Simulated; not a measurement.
# EuCoGe3: which magnetic order is lowest

Does EuCoGe3 prefer parallel or opposed moments?

Main program and level: unnamed code; PBEsol with U = 6 eV on Eu f; plane-wave spin-polarised DFT, collinear, default PAW files, self-consistent single point.

### 1. The starting structure

It takes space group I4mm (No. 107, tetragonal). Conventional cell: a = 4.289 Å, b = 4.289 Å, c = 9.859 Å, α = 90.00°, β = 90.00°, γ = 90.00°. Eu has 12 Ge at 3.11 to 3.29 Å and 5 Co at 3.35 to 3.42 Å nearest. Nearest to Co lie 5 Ge at 2.27 to 2.33 Å and 5 Eu at 3.35 to 3.42 Å. Nearest to Ge lie 1 Co at 2.27 Å and 4 Ge at 2.76 Å and 4 Eu at 3.11 Å. Nearest to Ge lie 2 Co at 2.33 Å and 6 Ge at 2.76 to 3.03 Å and 4 Eu at 3.24 to 3.29 Å. Farther neighbours are not listed.

### 2. Start 1: ferro ++

The first start has every moment pointing the same way.

Input file input.yaml:

```yaml
crystal:
  lattice:
    - [-2.1443181821, 2.1443181821, 4.9292683347]
    - [2.1443181821, -2.1443181821, 4.9292683347]
    - [2.1443181821, 2.1443181821, -4.9292683347]
  atoms:
    - { symbol: Eu, position: [0.99712673, 0.99712673, 0.0], spin: 7.0 }
    - { symbol: Co, position: [0.65732027, 0.65732027, 0.0], spin: 2.0 }
    - { symbol: Ge, position: [0.42741127, 0.42741127, 0.0] }
    - { symbol: Ge, position: [0.75062285, 0.25062285, 0.5] }
    - { symbol: Ge, position: [0.25062285, 0.75062285, 0.5] }
magnetization:
  spin_polarized: true
kpoints:
  mp_grid: { grid: [12, 12, 12] }
hamiltonian:
  xc: pbesol
  hubbard: { sites: [{ species: Eu, l: f, u_eff: 6.0 }] }
scf:
  occupations: { method: fermi_dirac, width: 0.05 }
  lower_state_search: "off"
checkpoint:
  write: ground.run
  compress: false
  write_wavefunctions: false
  write_every: 100000
```

Run with:

```
> dft run input.yaml --threads 8 --pin off --max-ram 15360MiB --backend cpu --events-out ev --progress --plain --runs-dir out
```

Numbers of over 12 decimals in the logs are rounded to 6 here.

Log:

```text
Eu: projections on atomic orbitals take those of the free atom [Kr 4d10] 4f7 5s2 5p6 5d0 6s2, of charge +0.00 (hamiltonian.pseudopotentials.projection_atoms); the dataset's partial waves leave at most 1.0e-3 of an orbital's norm unspanned inside its sphere
Co: projections on atomic orbitals take those of the free atom [Ne] 3s2 3p6 3d7 4s2, of charge +0.00 (hamiltonian.pseudopotentials.projection_atoms); the dataset's partial waves leave at most 1.4e-6 of an orbital's norm unspanned inside its sphere
Ge: projections on atomic orbitals take those of the free atom [Ar] 3d10 4s2 4p2, of charge +0.00 (hamiltonian.pseudopotentials.projection_atoms); the dataset's partial waves leave at most 1.2e-6 of an orbital's norm unspanned inside its sphere
Engine: dft, aarch64-unknown-linux-gnu
Pseudopotentials: kind: paw
Pseudopotential: Eu, paw, valence charge 17, recommended cutoff 420 eV (normal), Eu.paw
Pseudopotential: Co, paw, valence charge 17, recommended cutoff 420 eV (normal), Co.paw
Pseudopotential: Ge, paw, valence charge 14, recommended cutoff 420 eV (normal), Ge.paw
Functional definition: PBEsol
  exchange = pbesol_x
  correlation = pbesol_c
Crystal: 5 atoms, lattice volume = 90.661 Å³
Basis set: ecut = 420 eV, 1753 PW (Γ)
Bands: 51, of which v1, the nominal top of the filled ones, is band 38 counted from 1 (37 counted from 0)
Symmetry: 8 space group operations
Space group: I4mm (ITA 107), of the structure as read, at distance tolerance 4.5e-5 Å
Magnetic group: BNS 107.227 (UNI 887), of the structure as read, at distance tolerance 4.5e-5 Å
k-points: 163 of 1728 (time reversal used)
Non-local potential: Eu, projectors of the file, l = 0: 3, l = 1: 2, l = 2: 2, l = 3: 3
Non-local potential: Co, projectors of the file, l = 0: 3, l = 1: 2, l = 2: 3, l = 3: 1
Non-local potential: Ge, projectors of the file, l = 0: 2, l = 1: 2, l = 2: 3, l = 3: 1
PAW form: soft (Blöchl's): semilocal exchange-correlation on the pseudo side does not see the compensation charge
PAW frozen core: Eu, regenerated for the run's functional, and the local potential with it (the file was generated under x = pbe(κ = 0.804, μ = 0.219515), c = pbe(β = 0.066725))
PAW frozen core: Co, regenerated for the run's functional, and the local potential with it (the file was generated under x = pbe(κ = 0.804, μ = 0.219515), c = pbe(β = 0.066725))
PAW frozen core: Ge, regenerated for the run's functional, and the local potential with it (the file was generated under x = pbe(κ = 0.804, μ = 0.219515), c = pbe(β = 0.066725))
PAW one-centre angular grid: Eu, 590 points (default); XC on 64 Gauss nodes
PAW one-centre angular grid: Co, 590 points (default); XC on 64 Gauss nodes
PAW one-centre angular grid: Ge, 590 points (default); XC on 64 Gauss nodes
Initial density: superposition of atomic densities (chi_scale 0.1, normalization cell)
Starting moments: Σ|m| = 9 μB on 2 of 5 sites
Initial wavefunctions: pseudopotential atomic-orbital guess
Functional: x = pbesol(κ = 0.804, μ = 0.123457), c = pbesol(β = 0.046)
SCF iter   1: F=—  HF=-26519.669730 eV  |F-HF|=—  |Δ(HF+E_count)|=         —  Δρ=2.11e-1 (↑2.11e-1 ↓2.10e-1)  dr2=2.01e1  dr2_m=3.29e1  M=7.549 μB ∫|m|=7.751 μB  β_m=0.30  ethr=3.10e-3  ⟨swp⟩=6.7  Hψ=57572  notcnv=0  defer=10
preconditioner: auto → Kerker (q_TF=auto, 2.649 Å⁻¹)  [metal: Δε(μ)=0.016 eV  Ē_g=18.251 eV  σ=0.050 eV  W_gap=0.08  n_scr=32 (ndim 8)  ℏωp=31.7 eV  f_vac=0.000  D(μ)=1.74/eV (n_scr^D=10)]
spin=Collinear: Kerker preconditioning applied to the charge; magnetization (m = ρ↑ − ρ↓) channel mixes plain (no charge-response kernel on spin).
SCF iter   2: F=—  HF=-26519.989848 eV  |F-HF|=—  |Δ(HF+E_count)|=   3.20e-1  Δρ=1.70e-1 (↑1.70e-1 ↓1.20e-1)  dr2=8.31e0  dr2_m=1.47e1  M=7.734 μB ∫|m|=8.087 μB  β_m=0.30  ethr=3.10e-3  ⟨swp⟩=3.1  Hψ=36935  notcnv=0  defer=1568
SCF iter   3: F=—  HF=-26520.140592 eV  |F-HF|=—  |Δ(HF+E_count)|=   1.51e-1  Δρ=1.04e-1 (↑1.04e-1 ↓9.99e-2)  dr2=3.97e0  dr2_m=8.08e0  M=7.384 μB ∫|m|=7.656 μB  β_m=0.30  ethr=3.10e-3  ⟨swp⟩=2.3  Hψ=34478  notcnv=0  defer=1597
SCF iter   4: F=—  HF=-26520.010018 eV  |F-HF|=—  |Δ(HF+E_count)|=   1.31e-1  Δρ=6.35e-2 (↑6.35e-2 ↓6.32e-2)  dr2=8.72e-1  dr2_m=3.00e0  M=7.365 μB ∫|m|=7.668 μB  β_m=0.30  ethr=3.10e-3  ⟨swp⟩=3.5  Hψ=28499  notcnv=0  defer=1547
SCF iter   5: F=—  HF=-26520.298506 eV  |F-HF|=—  |Δ(HF+E_count)|=   2.88e-1  Δρ=6.10e-2 (↑6.10e-2 ↓5.94e-2)  dr2=1.49e0  dr2_m=2.68e0  M=7.304 μB ∫|m|=7.561 μB  β_m=0.30  ethr=1.15e-3  ⟨swp⟩=3.2  Hψ=32804  notcnv=0  defer=1566
SCF iter   6: F=—  HF=-26520.174936 eV  |F-HF|=—  |Δ(HF+E_count)|=   1.24e-1  Δρ=3.78e-2 (↑3.78e-2 ↓3.33e-2)  dr2=2.08e-1  dr2_m=1.01e0  M=7.269 μB ∫|m|=7.534 μB  β_m=0.30  ethr=1.15e-3  ⟨swp⟩=3.2  Hψ=30317  notcnv=0  defer=1586
SCF iter   7: F=—  HF=-26520.219692 eV  |F-HF|=—  |Δ(HF+E_count)|=   4.48e-2  Δρ=3.07e-2 (↑2.40e-2 ↓3.07e-2)  dr2=8.76e-2  dr2_m=6.08e-1  M=7.190 μB ∫|m|=7.432 μB  β_m=0.30  ethr=2.73e-4  ⟨swp⟩=2.5  Hψ=21878  notcnv=0  defer=1469
SCF iter   8: F=—  HF=-26520.241905 eV  |F-HF|=—  |Δ(HF+E_count)|=   2.22e-2  Δρ=2.18e-2 (↑1.90e-2 ↓2.18e-2)  dr2=1.13e-2  dr2_m=3.44e-1  M=7.158 μB ∫|m|=7.387 μB  β_m=0.30  ethr=1.15e-4  ⟨swp⟩=2.3  Hψ=22548  notcnv=0  defer=1469
SCF iter   9: F=—  HF=-26520.260075 eV  |F-HF|=—  |Δ(HF+E_count)|=   1.82e-2  Δρ=1.76e-2 (↑1.50e-2 ↓1.76e-2)  dr2=1.53e-2  dr2_m=2.18e-1  M=7.132 μB ∫|m|=7.346 μB  β_m=0.30  ethr=1.49e-5  ⟨swp⟩=2.0  Hψ=23813  notcnv=0  defer=1469
Mixer restart at iter 9: flushing history
spin-set hold released at iteration 9 (site moments contracting): the magnetisation degrees of freedom join the quasi-Newton model from the next iteration; the mixer history was flushed
[...]
SCF iter  11: F=—  HF=-26520.394135 eV  |F-HF|=—  |Δ(HF+E_count)|=   1.23e-1  Δρ=3.04e-2 (↑1.78e-2 ↓3.04e-2)  dr2=1.63e0  dr2_m=3.36e-2  M=7.015 μB ∫|m|=7.170 μB  β_m=0.33  ethr=4.49e-6  ⟨swp⟩=3.7  Hψ=38891  notcnv=0  defer=1464  recentre
SCF iter  12: F=—  HF=-26520.289818 eV  |F-HF|=—  |Δ(HF+E_count)|=   1.04e-1  Δρ=6.83e-3 (↑6.83e-3 ↓4.54e-3)  dr2=3.14e-3  dr2_m=2.68e-2  M=7.036 μB ∫|m|=7.196 μB  β_m=0.73  ethr=4.49e-6  ⟨swp⟩=3.1  Hψ=40640  notcnv=0  defer=1459
SCF iter  13: F=—  HF=-26520.298602 eV  |F-HF|=—  |Δ(HF+E_count)|=   8.78e-3  Δρ=2.87e-3 (↑2.87e-3 ↓1.38e-3)  dr2=6.01e-3  dr2_m=2.62e-3  M=6.923 μB ∫|m|=7.189 μB  β_m=0.59  ethr=4.13e-6  ⟨swp⟩=2.6  Hψ=33237  notcnv=0  defer=1459
SCF iter  14: F=—  HF=-26520.297590 eV  |F-HF|=—  |Δ(HF+E_count)|=   1.01e-3  Δρ=1.75e-3 (↑1.75e-3 ↓6.31e-4)  dr2=1.48e-3  dr2_m=1.03e-3  M=6.949 μB ∫|m|=7.182 μB  β_m=0.46  ethr=4.13e-6  ⟨swp⟩=2.4  Hψ=29362  notcnv=0  defer=1459
SCF iter  15: F=—  HF=-26520.296982 eV  |F-HF|=—  |Δ(HF+E_count)|=   6.08e-4  Δρ=5.36e-4 (↑5.36e-4 ↓1.86e-4)  dr2=1.46e-4  dr2_m=9.79e-5  M=6.944 μB ∫|m|=7.183 μB  β_m=0.67  ethr=1.94e-6  ⟨swp⟩=2.1  Hψ=25946  notcnv=0  defer=1454
SCF iter  16: F=—  HF=-26520.296928 eV  |F-HF|=—  |Δ(HF+E_count)|=   5.45e-5  Δρ=1.54e-4 (↑1.47e-4 ↓1.54e-4)  dr2=4.96e-5  dr2_m=1.85e-6  M=6.942 μB ∫|m|=7.184 μB  β_m=0.83  ethr=1.92e-7  ⟨swp⟩=2.0  Hψ=22990  notcnv=0  defer=1454
SCF iter  17: F=—  HF=-26520.296932 eV  |F-HF|=—  |Δ(HF+E_count)|=   4.01e-6  Δρ=1.07e-4 (↑8.91e-5 ↓1.07e-4)  dr2=2.72e-5  dr2_m=8.14e-8  M=6.942 μB ∫|m|=7.184 μB  β_m=0.76  ethr=6.53e-8  ⟨swp⟩=1.6  Hψ=16807  notcnv=0  defer=1454
SCF iter  18: F=—  HF=-26520.296930 eV  |F-HF|=—  |Δ(HF+E_count)|=   1.77e-6  Δρ=1.57e-5 (↑1.57e-5 ↓3.02e-6)  dr2=1.97e-7  dr2_m=6.55e-8  M=6.942 μB ∫|m|=7.184 μB  β_m=0.88  ethr=3.58e-8  ⟨swp⟩=1.4  Hψ=15582  notcnv=0  defer=1454
SCF iter  19: F=—  HF=-26520.296930 eV  |F-HF|=—  |Δ(HF+E_count)|=   3.14e-8  Δρ=1.15e-5 (↑1.15e-5 ↓9.17e-6)  dr2=3.26e-7  dr2_m=1.30e-9  M=6.942 μB ∫|m|=7.185 μB  β_m=0.88  ethr=1.32e-10  ⟨swp⟩=11.8  Hψ=67445  notcnv=0
SCF iter  20: F=-26520.296930 eV  HF=-26520.296930 eV  |F-HF|=1.88e-9  |Δ(HF+E_count)|=   1.72e-8  Δρ=9.67e-7 (↑9.67e-7 ↓8.14e-7)  dr2=2.31e-9  dr2_m=7.04e-11  M=6.942 μB ∫|m|=7.185 μB  ethr=1.32e-10  ⟨swp⟩=1.3  Hψ=34057  notcnv=0
SCF 1 converged in 20 iterations: F = -26520.296930 eV  dr2 = 2.31e-9
  greatest PAW one-centre occupation: 1.001 electrons in one spin orbital (limit 2), on the Co atom at site 1 (counted from 0), in its partial waves of l = 1
SCF converged after 20 iterations
Magnetization: 6.9417 μB (41.4708 up, 34.5292 down)
Absolute magnetization: 7.1832 μB (∫|ρ↑−ρ↓|, with the PAW one-centre terms)
Spin contamination: 0.0932 ħ² per cell (⟨S²⟩ above its minimum at these occupations)
Per-site moments (μB) at R_I (Å): [(6.850872, 1.282641), (-0.070131, 0.934959), (-0.00523288, 0.934959), (-0.00935348, 0.962477), (-0.00935348, 0.962477)]
Free energy (F): -26520.296930 eV
Harris-Foulkes:  -26520.296930 eV  (|F-HF|=1.88e-9)
Internal energy: -26520.281095 eV  (E = F + TS)
E sigma→0 (E₀):  -26520.289013 eV
Entropy (-TS):   -0.015835 eV (-3.167 meV/atom)
Fermi energy:    13.096228 eV
--- Per-component energies (eV) ---
  E_band       = -547.281919
  E_kinetic    = 1148.246623
  E_local      = -11785.295926  (includes V_loc(G=0)·N_el)
  E_nonlocal   = 2193.444997
  E_hartree    = 5087.296115
  E_xc         = -562.447422
  E_vxc        = -606.146930  (∫ρ·V_xc dr)
  E_hubbard    = 0.273310  (on-site DFT+U / exact-exchange correction)
  E_vhub       = -20.274196  (the Hubbard potential's part of the band-sum identity)
  E_paw        = -13708.059895  (= ΣΔE_a)
  E_vpaw       = -1651.846886  (= ΣTr[D̂ρ^β])
  E_aug_tail   = 0.001152  (compensation charges beyond the density's cutoff)
  E_ewald      = -8897.269106
  E_core_change = 3.529059  (= ΣΔE_core)
  E_smearing   = -0.015835  (= −TS)
  E_closure    = -0.000000  (closes the sum)
  Σ components = -26520.296930   (vs F -26520.296930, Δ=0.00e0)
Occupation matrices written to <dir>
```

Wall time 42 s (8 threads of Arm Neoverse V2, shared host); peak memory 1.5 GiB; 5.1 min of CPU time.

In the SCF lines HF is the Harris–Foulkes energy and dr2 the Hartree energy of the density residual, in eV; the loop may stop once dr2 is under the threshold and the program's other checks hold. Hψ counts applications of the Hamiltonian.

Site moment by atom:

```tsv
atom	site moment (μB)
Eu1	6.85
Co2	-0.07
Ge3	-0.01
Ge4	-0.01
Ge5	-0.01
```

The run ends ferromagnetic, with moments up to 6.85 μB; some typed moments fell under 0.15 μB.

### 3. Run 2 (antiferro q=(1/2,1/2,1/2) +−−+)

Wavevectors q are in fractions of the reciprocal vectors of the first cell as typed.

Opposed moments come next; the k mesh has the same density, so that energies compare.

This order needs a doubled cell of 10 atoms.

input.yaml, the sections that differ from step 2:

```yaml
crystal:
  lattice:
    - [-4.2886363642, 4.2886363642, 9.8585366694]
    - [0.0, 0.0, 9.8585366694]
    - [0.0, 4.2886363642, 0.0]
  atoms:
    - { symbol: Eu, position: [0.0, 0.99712673, 0.0], spin: 7.0 }
    - { symbol: Eu, position: [0.5, 0.99712673, 0.0], spin: -7.0 }
    - { symbol: Co, position: [0.0, 0.65732027, 0.0], spin: -2.0 }
    - { symbol: Co, position: [0.5, 0.65732027, 0.0], spin: 2.0 }
    - { symbol: Ge, position: [0.0, 0.42741127, 0.0] }
    - { symbol: Ge, position: [0.5, 0.42741127, 0.0] }
    - { symbol: Ge, position: [0.0, 0.25062285, 0.5] }
    - { symbol: Ge, position: [0.5, 0.25062285, 0.5] }
    - { symbol: Ge, position: [0.5, 0.75062285, 0.5] }
    - { symbol: Ge, position: [0.0, 0.75062285, 0.5] }
kpoints:
  mp_grid: { grid: [6, 12, 12] }
# magnetization, hamiltonian, scf, checkpoint: as in step 2
```

Log:

```text
basis.fft_grid_basis auto: the FFT boxes are laid along the combinations [[1, -1, -1], [0, 1, 0], [0, 0, 1]] of the cell's own vectors, 4.289, 9.859 and 4.289 Å long. The dense box has 30×72×30 points. Along the cell's own vectors, as sized, it would have 80×72×30, 2.67 times as many. basis.fft_grid_basis: typed keeps the cell's own vectors: state it where this run's energies or levels are differenced outside the engine with another run's, or held beside a run that keeps those vectors.
[...]
Crystal: 10 atoms, lattice volume = 181.322 Å³
Basis set: ecut = 420 eV, 3497 PW (Γ), FFT grids on a1−a2−a3, a2, a3
Bands: 102, of which v1, the nominal top of the filled ones, is band 76 counted from 1 (75 counted from 0)
Symmetry: 8 space group operations
[...]
k-points: 100 of 864 (time reversal used)
[...]
Starting moments: Σ|m| = 18 μB on 4 of 10 sites
Starting magnetic order: antiferromagnet; a translation exchanges its spin sublattices: spin-degenerate at every k-point
[...]
SCF iter   1: F=—  HF=-53039.475896 eV  |F-HF|=—  |Δ(HF+E_count)|=         —  Δρ=2.09e-1 (↑2.09e-1 ↓2.09e-1)  dr2=3.93e1  dr2_m=6.52e1  M=0.000 μB ∫|m|=15.776 μB  β_m=0.30  ethr=3.10e-3  ⟨swp⟩=5.7  Hψ=34879  notcnv=0  defer=365
[...]
SCF iter  20: F=-53040.597320 eV  HF=-53040.597320 eV  |F-HF|=1.78e-9  |Δ(HF+E_count)|=   1.78e-8  Δρ=6.92e-7 (↑6.92e-7 ↓6.92e-7)  dr2=2.23e-9  dr2_m=2.34e-10  M=0.000 μB ∫|m|=14.297 μB  ethr=6.58e-11  ⟨swp⟩=12.4  Hψ=50552  notcnv=0
SCF 1 converged in 20 iterations: F = -53040.597320 eV  dr2 = 2.23e-9
[...]
SCF converged after 20 iterations
Magnetization: 0.0000 μB (76.0000 up, 76.0000 down)
Absolute magnetization: 14.3038 μB (∫|ρ↑−ρ↓|, with the PAW one-centre terms)
[...]
Per-site moments (μB) at R_I (Å): [(6.853774, 1.282641), (-6.853774, 1.282641), (-0.021939, 0.934959), (0.021939, 0.934959), (0.00468972, 0.934959), (-0.00468972, 0.934959), (0.00493096, 0.962477), (-0.00493096, 0.962477), (0.00493096, 0.962477), (-0.00493096, 0.962477)]
Free energy (F): -53040.597320 eV
[...]
Internal energy: -53040.565632 eV  (E = F + TS)
E sigma→0 (E₀):  -53040.581476 eV
Entropy (-TS):   -0.031688 eV (-3.169 meV/atom)
Fermi energy:    13.093644 eV
[...]
Occupation matrices written to <dir>
```

Elapsed: 53 s, on 8 threads; peak memory 3 GiB; 6.8 min of CPU time.

Site moment by atom:

```tsv
atom	site moment (μB)
Eu1	6.85
Eu2	-6.85
Co3	-0.02
Co4	0.02
Ge5	0.00
Ge6	0.00
Ge7	0.00
Ge8	0.00
Ge9	0.00
Ge10	0.00
```

The run ends antiferromagnetic, with moments up to 6.85 μB; some typed moments fell under 0.15 μB, 0.346 meV an atom below the first run in free energy.

### 4. Run 3 (antiferro q=(0,0,1/2) +−−+)

A self-consistent run from these starting moments shows which magnetic state they lead to.

This order needs a doubled cell of 10 atoms.

This run holds the same structure in another cell (a 11.575 → 5.787 Å, b 9.859 → 5.787 Å, c 4.289 → 11.575 Å, α 90.0 → 136.5°, β 68.3 → 136.5°, γ 31.6 → 63.2°).

input.yaml, the sections that differ from step 3:

```yaml
crystal:
  lattice:
    - [-2.1443181821, 2.1443181821, 4.9292683347]
    - [2.1443181821, -2.1443181821, 4.9292683347]
    - [4.2886363642, 4.2886363642, -9.8585366694]
  atoms:
    - { symbol: Eu, position: [0.99712673, 0.99712673, 0.0], spin: 7.0 }
    - { symbol: Eu, position: [0.99712673, 0.99712673, 0.5], spin: -7.0 }
    - { symbol: Co, position: [0.65732027, 0.65732027, 0.0], spin: -2.0 }
    - { symbol: Co, position: [0.65732027, 0.65732027, 0.5], spin: 2.0 }
    - { symbol: Ge, position: [0.42741127, 0.42741127, 0.0] }
    - { symbol: Ge, position: [0.42741127, 0.42741127, 0.5] }
    - { symbol: Ge, position: [0.75062285, 0.25062285, 0.25] }
    - { symbol: Ge, position: [0.75062285, 0.25062285, 0.75] }
    - { symbol: Ge, position: [0.25062285, 0.75062285, 0.25] }
    - { symbol: Ge, position: [0.25062285, 0.75062285, 0.75] }
kpoints:
  mp_grid: { grid: [12, 12, 6] }
# magnetization, hamiltonian, scf, checkpoint: as in step 3
```

Log:

```text
[...]
Crystal: 10 atoms, lattice volume = 181.322 Å³
Basis set: ecut = 420 eV, 3527 PW (Γ)
Bands: 102, of which v1, the nominal top of the filled ones, is band 76 counted from 1 (75 counted from 0)
Symmetry: 4 space group operations
[...]
k-points: 154 of 864 (time reversal used)
[...]
Starting moments: Σ|m| = 18 μB on 4 of 10 sites
[...]
Free energy (F): -53040.596092 eV
[...]
Internal energy: -53040.564776 eV  (E = F + TS)
E sigma→0 (E₀):  -53040.580434 eV
Entropy (-TS):   -0.031316 eV (-3.132 meV/atom)
Fermi energy:    13.096618 eV
[...]
Occupation matrices written to <dir>
[key lines of the parts left out:]
SCF converged after 20 iterations
Magnetization: 0.0000 μB (76.0000 up, 76.0000 down)
```

Run time: 69 s. Hardware: 8 threads; peak memory 4.2 GiB; 9 min of CPU time.

Site moment by atom:

```tsv
atom	site moment (μB)
Eu1	6.86
Eu2	-6.86
Co3	-0.03
Co4	0.03
Ge5	0.00
Ge6	0.00
Ge7	0.00
Ge8	0.00
Ge9	0.00
Ge10	0.00
```

The run ends antiferromagnetic, with moments up to 6.86 μB; some typed moments fell under 0.15 μB, 0.223 meV an atom below the first run in free energy.

### 5. Start 4: antiferro q=(0,1/2,0) +−+−

A self-consistent run from these starting moments shows which magnetic state they lead to.

The cell is doubled to 10 atoms to hold this order.

This run holds the same structure in another cell (b 5.787 → 11.575 Å, c 11.575 → 5.787 Å).

input.yaml, the sections that differ from step 4:

```yaml
crystal:
  lattice:
    - [-2.1443181821, 2.1443181821, 4.9292683347]
    - [4.2886363642, -4.2886363642, 9.8585366694]
    - [2.1443181821, 2.1443181821, -4.9292683347]
  atoms:
    - { symbol: Eu, position: [0.99712673, 0.498563365, 0.0], spin: 7.0 }
    - { symbol: Eu, position: [0.99712673, 0.998563365, 0.0], spin: -7.0 }
    - { symbol: Co, position: [0.65732027, 0.328660135, 0.0], spin: 2.0 }
    - { symbol: Co, position: [0.65732027, 0.828660135, 0.0], spin: -2.0 }
    - { symbol: Ge, position: [0.42741127, 0.213705635, 0.0] }
    - { symbol: Ge, position: [0.42741127, 0.713705635, 0.0] }
    - { symbol: Ge, position: [0.75062285, 0.125311425, 0.5] }
    - { symbol: Ge, position: [0.75062285, 0.625311425, 0.5] }
    - { symbol: Ge, position: [0.25062285, 0.375311425, 0.5] }
    - { symbol: Ge, position: [0.25062285, 0.875311425, 0.5] }
kpoints:
  mp_grid: { grid: [12, 6, 12] }
# magnetization, hamiltonian, scf, checkpoint: as in step 4
```

Log:

```text
[...]
Crystal: 10 atoms, lattice volume = 181.322 Å³
Basis set: ecut = 420 eV, 3533 PW (Γ)
Bands: 102, of which v1, the nominal top of the filled ones, is band 76 counted from 1 (75 counted from 0)
Symmetry: 2 space group operations
[...]
k-points: 242 of 864 (time reversal used)
[...]
Starting moments: Σ|m| = 18 μB on 4 of 10 sites
[...]
Free energy (F): -53040.600638 eV
[...]
Internal energy: -53040.569263 eV  (E = F + TS)
E sigma→0 (E₀):  -53040.584950 eV
Entropy (-TS):   -0.031376 eV (-3.138 meV/atom)
Fermi energy:    13.097514 eV
[...]
Occupation matrices written to <dir>
[key lines of the parts left out:]
SCF converged after 20 iterations
Magnetization: 0.0000 μB (76.0000 up, 76.0000 down)
```

The job ended after 1.9 min (8 threads; peak memory 6.1 GiB).

The run ends antiferromagnetic, with moments up to 6.86 μB; some typed moments fell under 0.15 μB, 0.678 meV an atom below the first run in free energy.

(Continued in part 2 of 2.)

[Logs and program files are shortened in this print: banners, set-up blocks, solver, clock and traceback lines can be left out without a mark of their own.]

[Logs are printed without paths, hosts, clocks, repeated set-up lines and the standing remarks that a program may print on its own settings, such as how far it seeks lower states.]

[Hosts, paths, dates, database ids (printed as entryN), source tags and the programs' standing remarks are cut or masked in the printed files.]

[Where a cell is said to come from a database of computed structures, the database is the Materials Project.]
